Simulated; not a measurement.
**Collinear magnetic orders of AlCr2**

A self-consistent run ends on one state, which hangs on the start. Several orders of AlCr2 are therefore started and their energies compared.

Program: an electronic-structure code. Level of theory: PBE; plane-wave spin-polarised DFT, collinear, PAW, self-consistent single point; PAW set soft_1. Results are calculated unless marked as measured.

**1. The structure**

Symmetry: I4/mmm, No. 139, tetragonal system. The conventional cell has a = 2.931 Å, b = 2.931 Å, c = 8.626 Å, α = 90.00°, β = 90.00°, γ = 90.00°. Nearest to Al lie 10 Cr at 2.61 to 2.72 Å. Nearest to Cr lie 4 Cr at 2.36 Å and 5 Al at 2.61 to 2.72 Å. Farther neighbours are not listed.

**2. Start 1: ferro ++**

A self-consistent run from these starting moments shows which magnetic state they lead to.

All moments start parallel, the simplest order.

The input, input.yaml:

```yaml
crystal:
  lattice:
    - [-1.465389668, 1.465389668, 4.3128422586]
    - [1.465389668, -1.465389668, 4.3128422586]
    - [1.465389668, 1.465389668, -4.3128422586]
  atoms:
    - { symbol: Al, position: [0.0, 0.0, 0.0] }
    - { symbol: Cr, position: [0.31549273, 0.31549273, 0.0], spin: 2.5 }
    - { symbol: Cr, position: [0.68450727, 0.68450727, 0.0], spin: 2.5 }
magnetization:
  spin_polarized: true
kpoints:
  mp_grid: { grid: [14, 14, 14] }
hamiltonian:
  xc: pbe
  pseudopotentials: { kind: paw, paw: { folder: soft_1 } }
scf:
  occupations: { method: fermi_dirac, width: 0.05 }
  lower_state_search: "off"
checkpoint:
  write: ground.run
  compress: false
  write_wavefunctions: false
  write_every: 100000
```

Launch:

```
$ dft run input.yaml --threads 4 --pin off --max-ram 8192MiB --backend cpu --events-out ev --progress --plain --runs-dir out
```

Numbers of over 12 decimals in the logs are rounded to 6 here.

Log:

```text
basis.fft_grid_basis auto: the FFT boxes are laid along the combinations [[1, 0, 1], [0, 1, 1], [0, 0, 1]] of the cell's own vectors, 2.931, 2.931 and 4.785 Å long. The dense box has 20×20×32 points. Along the cell's own vectors, as sized, it would have 32×32×32, 2.56 times as many. Of the 16 symmetry operations that the crystal satisfies within crystal.symmetry.tolerance (time reversal apart; of a slab, those that k [...]
Engine: dft, aarch64-unknown-linux-gnu
Pseudopotentials: kind: paw
Pseudopotential: Al, paw, valence charge 3, recommended cutoff 420 eV (normal), soft_1/Al.paw
Pseudopotential: Cr, paw, valence charge 14, recommended cutoff 420 eV (normal), soft_1/Cr.paw
Functional definition: PBE
  parameter kappa = 0.804
  parameter beta = 0.066725
  exchange = pbe_x(kappa = kappa, mu = beta*pi^2/3)
  correlation = pbe_c(beta = beta)
Crystal: 3 atoms, lattice volume = 37.045 Å³
Basis set: ecut = 420 eV, 699 PW (Γ), FFT grids on a1+a3, a2+a3, a3
Bands: 22, of which v1, the nominal top of the filled ones, is band 16 counted from 1 (15 counted from 0)
Symmetry: 16 space group operations
Space group: I4/mmm (ITA 139), of the structure as read, at distance tolerance 3.3e-5 Å
Magnetic group: BNS 139.531 (UNI 1191), of the structure as read, at distance tolerance 3.3e-5 Å
k-points: 244 of 2744
Non-local potential: Al, projectors of the file, l = 0: 2, l = 1: 2, l = 2: 1
Non-local potential: Cr, projectors of the file, l = 0: 3, l = 1: 2, l = 2: 3, l = 3: 1
PAW form: soft (Blöchl's): semilocal exchange-correlation on the pseudo side does not see the compensation charge
PAW one-centre angular grid: Al, 110 points (default); XC on 64 Gauss nodes
PAW one-centre angular grid: Cr, 590 points (default); XC on 64 Gauss nodes
Initial density: superposition of atomic densities (chi_scale 0.1, normalization cell)
Starting moments: Σ|m| = 5 μB on 2 of 3 sites
Initial wavefunctions: pseudopotential atomic-orbital guess
Functional: x = pbe(κ = 0.804, μ = 0.219515), c = pbe(β = 0.066725)
SCF iter   1: F=—  HF=-7295.064964 eV  |F-HF|=—  |Δ(HF+E_count)|=         —  Δρ=2.35e-1 (↑2.35e-1 ↓6.47e-2)  dr2=1.46e1  dr2_m=6.53e0  M=1.603 μB ∫|m|=1.756 μB  β_m=0.30  ethr=3.10e-3  ⟨swp⟩=4.0  Hψ=40193  notcnv=0
preconditioner: auto → Kerker (q_TF=auto, 2.648 Å⁻¹)  [metal: Δε(μ)=0.001 eV  Ē_g=6.183 eV  σ=0.050 eV  W_gap=0.01  n_scr=10 (ndim 8)  ℏωp=23.6 eV  f_vac=0.000  D(μ)=1.99/eV (n_scr^D=24)]
spin=Collinear: Kerker preconditioning applied to the charge; magnetization (m = ρ↑ − ρ↓) channel mixes plain (no charge-response kernel on spin).
SCF iter   2: F=—  HF=-7293.024654 eV  |F-HF|=—  |Δ(HF+E_count)|=    2.04e0  Δρ=1.32e-1 (↑1.32e-1 ↓7.12e-2)  dr2=2.44e0  dr2_m=3.21e0  M=1.515 μB ∫|m|=1.680 μB  β_m=0.30  ethr=3.10e-3  ⟨swp⟩=2.2  Hψ=24788  notcnv=0  defer=276
SCF iter   3: F=—  HF=-7292.847227 eV  |F-HF|=—  |Δ(HF+E_count)|=   1.77e-1  Δρ=7.57e-2 (↑7.24e-2 ↓7.57e-2)  dr2=3.20e-1  dr2_m=1.77e0  M=1.370 μB ∫|m|=1.543 μB  β_m=0.30  ethr=3.10e-3  ⟨swp⟩=2.7  Hψ=20997  notcnv=0  defer=279
SCF iter   4: F=—  HF=-7292.967872 eV  |F-HF|=—  |Δ(HF+E_count)|=   1.21e-1  Δρ=6.41e-2 (↑6.41e-2 ↓5.59e-2)  dr2=2.63e-2  dr2_m=1.22e0  M=1.142 μB ∫|m|=1.306 μB  β_m=0.30  ethr=1.03e-3  ⟨swp⟩=2.4  Hψ=20164  notcnv=0  defer=264
SCF iter   5: F=—  HF=-7293.089397 eV  |F-HF|=—  |Δ(HF+E_count)|=   1.22e-1  Δρ=4.90e-2 (↑4.68e-2 ↓4.90e-2)  dr2=1.55e-2  dr2_m=7.78e-1  M=1.000 μB ∫|m|=1.151 μB  β_m=0.30  ethr=8.49e-5  ⟨swp⟩=2.1  Hψ=19509  notcnv=0  defer=264
SCF iter   6: F=—  HF=-7293.163363 eV  |F-HF|=—  |Δ(HF+E_count)|=   7.40e-2  Δρ=4.01e-2 (↑4.01e-2 ↓3.79e-2)  dr2=2.11e-3  dr2_m=5.16e-1  M=0.876 μB ∫|m|=1.010 μB  β_m=0.30  ethr=5.01e-5  ⟨swp⟩=2.0  Hψ=19750  notcnv=0  defer=255
SCF iter   7: F=—  HF=-7293.221011 eV  |F-HF|=—  |Δ(HF+E_count)|=   5.76e-2  Δρ=3.24e-2 (↑3.24e-2 ↓3.12e-2)  dr2=6.17e-4  dr2_m=3.43e-1  M=0.775 μB ∫|m|=0.894 μB  β_m=0.30  ethr=6.80e-6  ⟨swp⟩=2.0  Hψ=17221  notcnv=0  defer=253
SCF iter   8: F=—  HF=-7293.259784 eV  |F-HF|=—  |Δ(HF+E_count)|=   3.88e-2  Δρ=2.62e-2 (↑2.60e-2 ↓2.62e-2)  dr2=5.28e-5  dr2_m=2.31e-1  M=0.689 μB ∫|m|=0.794 μB  β_m=0.30  ethr=1.99e-6  ⟨swp⟩=2.0  Hψ=19276  notcnv=0  defer=248
Mixer restart at iter 8: flushing history
spin-set hold released at iteration 8 (site moments contracting): the magnetisation degrees of freedom join the quasi-Newton model from the next iteration; the mixer history was flushed
SCF iter   9: F=—  HF=-7293.285912 eV  |F-HF|=—  |Δ(HF+E_count)|=   2.61e-2  Δρ=2.16e-2 (↑2.16e-2 ↓2.15e-2)  dr2=4.98e-5  dr2_m=1.58e-1  M=0.616 μB ∫|m|=0.709 μB  β_m=0.46  ethr=1.70e-7  ⟨swp⟩=2.9  Hψ=20225  notcnv=0  defer=239
[...]
SCF iter  12: F=—  HF=-7293.353166 eV  |F-HF|=—  |Δ(HF+E_count)|=   1.71e-3  Δρ=1.85e-3 (↑8.69e-4 ↓1.85e-3)  dr2=6.82e-4  dr2_m=5.30e-4  M=0.106 μB ∫|m|=0.119 μB  β_m=0.94  ethr=1.61e-7  ⟨swp⟩=2.5  Hψ=22963  notcnv=0  defer=272
SCF iter  13: F=—  HF=-7293.354165 eV  |F-HF|=—  |Δ(HF+E_count)|=   9.99e-4  Δρ=3.71e-4 (↑2.43e-4 ↓3.71e-4)  dr2=2.68e-5  dr2_m=2.63e-5  M=-0.001 μB ∫|m|=0.006 μB  β_m=0.97  ethr=1.61e-7  ⟨swp⟩=2.8  Hψ=21462  notcnv=0  defer=266
SCF iter  14: F=—  HF=-7293.354193 eV  |F-HF|=—  |Δ(HF+E_count)|=   2.79e-5  Δρ=6.36e-5 (↑6.36e-5 ↓6.04e-5)  dr2=9.66e-8  dr2_m=1.25e-6  M=-0.002 μB ∫|m|=0.002 μB  β_m=0.99  ethr=3.23e-10  ⟨swp⟩=1.6  Hψ=33889  notcnv=0
iter 15 did not close the SCF: its close was put off for a magnetic moment that had not settled (scf_convergence_deferred on its scf_iter line)
SCF iter  15: F=-7293.354194 eV  HF=-7293.354194 eV  |F-HF|=4.17e-8  |Δ(HF+E_count)|=   1.33e-6  Δρ=1.67e-5 (↑1.67e-5 ↓9.97e-6)  dr2=5.35e-8  dr2_m=4.37e-8  M=-0.001 μB ∫|m|=0.001 μB  β_m=0.92  ethr=3.12e-10  ⟨swp⟩=3.0  Hψ=23698  notcnv=0
iter 16 did not close the SCF: its close was put off for a magnetic moment that had not settled (scf_convergence_deferred on its scf_iter line)
SCF iter  16: F=-7293.354194 eV  HF=-7293.354194 eV  |F-HF|=6.49e-10  |Δ(HF+E_count)|=   2.20e-8  Δρ=3.05e-6 (↑3.05e-6 ↓2.67e-6)  dr2=8.59e-10  dr2_m=2.18e-9  M=-0.000 μB ∫|m|=0.000 μB  β_m=0.94  ethr=1.73e-10  ⟨swp⟩=1.0  Hψ=30883  notcnv=0
iter 17 did not close the SCF: its close was put off for a magnetic moment that had not settled (scf_convergence_deferred on its scf_iter line)
SCF iter  17: F=-7293.354194 eV  HF=-7293.354194 eV  |F-HF|=2.58e-10  |Δ(HF+E_count)|=   2.69e-9  Δρ=8.34e-7 (↑3.77e-7 ↓8.34e-7)  dr2=3.43e-10  dr2_m=3.42e-11  M=-0.000 μB ∫|m|=0.000 μB  β_m=0.97  ethr=2.77e-12  ⟨swp⟩=1.0  Hψ=31343  notcnv=0
SCF iter  18: F=-7293.354194 eV  HF=-7293.354194 eV  |F-HF|=4.55e-12  |Δ(HF+E_count)|=  8.19e-12  Δρ=1.13e-7 (↑5.24e-8 ↓1.13e-7)  dr2=9.22e-12  dr2_m=4.53e-13  M=0.000 μB ∫|m|=0.000 μB  ethr=1.11e-12  ⟨swp⟩=1.0  Hψ=27577  notcnv=0
WARN: the starting moments were not kept: the SCF closed with an absolute magnetisation of 2.7e-6 μB, where they sum to 5 μB in size (2 sites). That is at most 0.1 of that sum. Measured as dr2_m measures the in/out step, that magnetisation stands 3.6e-12 eV from none, at or under the dr2_threshold of 1.0e-7 eV: it is no larger than a step whose dr2_m would equal this threshold. The system may hold no moment; this SCF [...]
SCF 1 converged in 18 iterations: F = -7293.354194 eV  dr2 = 9.22e-12
  greatest PAW one-centre occupation: 1.000 electrons in one spin orbital (limit 2), on the Cr atom at site 2 (counted from 0), in its partial waves of l = 0
SCF converged after 18 iterations
Magnetization: 0.0000 μB (15.5000 up, 15.5000 down)
Absolute magnetization: 0.0000 μB (∫|ρ↑−ρ↓|, with the PAW one-centre terms)
Spin contamination: 0.0000 ħ² per cell (⟨S²⟩ above its minimum at these occupations)
Per-site moments (μB) at R_I (Å): [(-2.961551184974239e-8, 1.077850), (1.1579904194035805e-6, 0.973646), (1.1579904192891494e-6, 0.973646)]
Free energy (F): -7293.354194 eV
Harris-Foulkes:  -7293.354194 eV  (|F-HF|=4.55e-12)
Internal energy: -7293.331818 eV  (E = F + TS)
E sigma→0 (E₀):  -7293.343006 eV
Entropy (-TS):   -0.022376 eV (-7.459 meV/atom)
Fermi energy:    15.427549 eV
--- Per-component energies (eV) ---
  E_band       = -358.851868
  E_kinetic    = 634.734601
  E_local      = -3266.458224  (includes V_loc(G=0)·N_el)
  E_nonlocal   = 95.526630
  E_hartree    = 1525.469802
  E_xc         = -271.820608
  E_vxc        = -327.300753  (∫ρ·V_xc dr)
  E_paw        = -2908.654762  (= ΣΔE_a)
  E_vpaw       = -546.295093  (= ΣTr[D̂ρ^β])
  E_aug_tail   = 0.001605  (compensation charges beyond the density's cutoff)
  E_ewald      = -3102.130862
  E_smearing   = -0.022376  (= −TS)
  E_closure    = 0.000000  (closes the sum)
  Σ components = -7293.354194   (vs F -7293.354194, Δ=0.00e0)
```

Wall time 8 s (4 threads of Arm Neoverse V2, shared host); peak memory 0.51 GiB; 30 s of CPU time.

The column dr2 measures how far the density is from self-consistency, as an energy; F and HF (Harris–Foulkes) agree once it is small.

The site moment vanishes on all atoms.

The run ends non-magnetic by the rule used here (no moment over 0.15 μB; the largest is 0.000).

**3. Run 2 (antiferro +−)**

Now an order with opposed moments, at the same cutoff and smearing.

Changes to input.yaml since step 2:

```diff
@@ -8,3 +8,3 @@
     - { symbol: Cr, position: [0.31549273, 0.31549273, 0.0], spin: 2.5 }
-    - { symbol: Cr, position: [0.68450727, 0.68450727, 0.0], spin: 2.5 }
+    - { symbol: Cr, position: [0.68450727, 0.68450727, 0.0], spin: -2.5 }
 magnetization:
```

Log:

```text
[...]
Crystal: 3 atoms, lattice volume = 37.045 Å³
Basis set: ecut = 420 eV, 699 PW (Γ), FFT grids on a1+a3, a2+a3, a3
Bands: 22, of which v1, the nominal top of the filled ones, is band 16 counted from 1 (15 counted from 0)
Symmetry: 8 space group operations
[...]
k-points: 244 of 2744 (time reversal used)
[...]
Starting moments: Σ|m| = 5 μB on 2 of 3 sites
Starting magnetic order: antiferromagnet; an inversion exchanges its spin sublattices: spin-degenerate at every k-point
[...]
SCF iter   1: F=—  HF=-7295.691442 eV  |F-HF|=—  |Δ(HF+E_count)|=         —  Δρ=1.44e-1 (↑1.44e-1 ↓1.44e-1)  dr2=1.34e1  dr2_m=3.77e0  M=-0.000 μB ∫|m|=2.664 μB  β_m=0.30  ethr=3.10e-3  ⟨swp⟩=4.0  Hψ=41295  notcnv=0
[...]
SCF iter  24: F=-7293.354194 eV  HF=-7293.354194 eV  |F-HF|=6.64e-11  |Δ(HF+E_count)|=  1.71e-10  Δρ=2.61e-7 (↑2.32e-7 ↓2.61e-7)  dr2=7.37e-11  dr2_m=5.93e-12  M=0.000 μB ∫|m|=0.000 μB  ethr=1.00e-12  ⟨swp⟩=1.0  Hψ=31123  notcnv=0
[...]
SCF 1 converged in 24 iterations: F = -7293.354194 eV  dr2 = 7.37e-11
[...]
SCF converged after 24 iterations
Magnetization: 0.0000 μB (15.5000 up, 15.5000 down)
Absolute magnetization: 0.0000 μB (∫|ρ↑−ρ↓|, with the PAW one-centre terms)
[...]
Per-site moments (μB) at R_I (Å): [(-1.6651191408128624e-7, 1.077850), (1.1549017906174018e-7, 0.973646), (7.3740229382104945e-6, 0.973646)]
Free energy (F): -7293.354194 eV
[...]
Internal energy: -7293.331818 eV  (E = F + TS)
E sigma→0 (E₀):  -7293.343006 eV
Entropy (-TS):   -0.022376 eV (-7.459 meV/atom)
Fermi energy:    15.427550 eV
[...]
```

It took 19 s on 4 threads; peak memory 0.61 GiB.

The site moment vanishes on all atoms.

The run ends non-magnetic by the rule used here (no moment over 0.15 μB; the largest is 0.000).

**4. Order 3, typed as antiferro q=(0,1/2,0) +−−+**

Wavevectors q are in fractions of the reciprocal vectors of the first cell as typed.

This order needs a doubled cell of 6 atoms.

input.yaml, the sections that differ from step 3:

```yaml
crystal:
  lattice:
    - [-1.465389668, 1.465389668, 4.3128422586]
    - [2.930779336, -2.930779336, 8.6256845172]
    - [1.465389668, 1.465389668, -4.3128422586]
  atoms:
    - { symbol: Al, position: [0.0, 0.0, 0.0] }
    - { symbol: Al, position: [0.0, 0.5, 0.0] }
    - { symbol: Cr, position: [0.31549273, 0.157746365, 0.0], spin: 2.5 }
    - { symbol: Cr, position: [0.31549273, 0.657746365, 0.0], spin: -2.5 }
    - { symbol: Cr, position: [0.68450727, 0.342253635, 0.0], spin: -2.5 }
    - { symbol: Cr, position: [0.68450727, 0.842253635, 0.0], spin: 2.5 }
kpoints:
  mp_grid: { grid: [14, 7, 14] }
# magnetization, hamiltonian, scf, checkpoint: as in step 3
```

Log:

```text
[...]
Crystal: 6 atoms, lattice volume = 74.090 Å³
Basis set: ecut = 420 eV, 1423 PW (Γ), FFT grids on a1+a3, a2+2a3, a3
Bands: 44, of which v1, the nominal top of the filled ones, is band 31 counted from 1 (30 counted from 0)
Symmetry: 4 space group operations
[...]
k-points: 372 of 1372
[...]
Starting moments: Σ|m| = 10 μB on 4 of 6 sites
[...]
Per-site moments (μB) at R_I (Å): [(-4.236194692197298e-8, 1.077850), (4.236194692197298e-8, 1.077850), (2.88765624430512e-7, 0.973646), (-2.8876562443051214e-7, 0.973646), (-2.8876562443452406e-7, 0.973646), (2.887656244345238e-7, 0.973646)]
Free energy (F): -14586.708388 eV
[...]
Internal energy: -14586.663637 eV  (E = F + TS)
E sigma→0 (E₀):  -14586.686012 eV
Entropy (-TS):   -0.044752 eV (-7.459 meV/atom)
Fermi energy:    15.427553 eV
[...]
[key lines of the parts left out:]
SCF converged after 22 iterations
Magnetization: 0.0000 μB (31.0000 up, 31.0000 down)
```

It took 33 s on 4 threads; peak memory 1.4 GiB; 2.1 min of CPU time.

The site moment vanishes on all atoms.

The run ends non-magnetic by the rule used here (no moment over 0.15 μB; the largest is 0.000).

**5. Run 4 (antiferro q=(0,1/2,0) +−+−)**

A self-consistent run from these starting moments shows which magnetic state they lead to.

This order needs a doubled cell of 6 atoms.

Changes to input.yaml since step 4:

```diff
@@ -10,4 +10,4 @@
     - { symbol: Cr, position: [0.31549273, 0.657746365, 0.0], spin: -2.5 }
-    - { symbol: Cr, position: [0.68450727, 0.342253635, 0.0], spin: -2.5 }
-    - { symbol: Cr, position: [0.68450727, 0.842253635, 0.0], spin: 2.5 }
+    - { symbol: Cr, position: [0.68450727, 0.342253635, 0.0], spin: 2.5 }
+    - { symbol: Cr, position: [0.68450727, 0.842253635, 0.0], spin: -2.5 }
 magnetization:
```

Log:

```text
[...]
Crystal: 6 atoms, lattice volume = 74.090 Å³
Basis set: ecut = 420 eV, 1423 PW (Γ), FFT grids on a1+a3, a2+2a3, a3
Bands: 44, of which v1, the nominal top of the filled ones, is band 31 counted from 1 (30 counted from 0)
Symmetry: 4 space group operations
[...]
k-points: 372 of 1372
[...]
Starting moments: Σ|m| = 10 μB on 4 of 6 sites
[...]
Per-site moments (μB) at R_I (Å): [(1.0322229888359799e-16, 1.077850), (-1.0322236732496856e-16, 1.077850), (5.052843533316248e-7, 0.973646), (-5.052843533316247e-7, 0.973646), (5.05284353228881e-7, 0.973646), (-5.052843532288813e-7, 0.973646)]
Free energy (F): -14586.708388 eV
[...]
Internal energy: -14586.663637 eV  (E = F + TS)
E sigma→0 (E₀):  -14586.686012 eV
Entropy (-TS):   -0.044752 eV (-7.459 meV/atom)
Fermi energy:    15.427554 eV
[...]
[key lines of the parts left out:]
SCF converged after 20 iterations
Magnetization: 0.0000 μB (31.0000 up, 31.0000 down)
```

Run time: 30 s. Hardware: 4 threads; peak memory 1.4 GiB.

The run ends non-magnetic by the rule used here (no moment over 0.15 μB; the largest is 0.000).

**6. What came out**

```json
{
 "lowest state found": "non-magnetic",
 "starts that kept a moment": "0 of 4"
}
```

What this shows: None of the 4 starts keeps a moment, so these runs find no magnetism at this level; orders in larger cells may still exist. The runs' energies spread over under 0.001 meV an atom.

What this leaves open: Only free energies at a smearing of 0.05 eV are compared; with states at the Fermi level the differences shift at zero width. Only 1 distinct end states were reached, which is no proof of the ground state: further patterns and wavevectors are not in the ranking. The cell is a computed entry of a database, at its computed volume; whether it is the phase that this substance takes at low temperature was not checked, so the results belong to this structure alone. The program's own search for lower states was off in the run that this rests on.

[Logs and program files are shortened in this print: banners, set-up blocks, solver, clock and traceback lines can be left out without a mark of their own.]

[Logs are printed without paths, hosts, clocks, repeated set-up lines and the standing remarks that a program may print on its own settings, such as how far it seeks lower states.]

[Hosts, paths, dates, database ids (printed as entryN), source tags and the programs' standing remarks are cut or masked in the printed files.]

[Where a cell is said to come from a database of computed structures, the database is the Materials Project.]
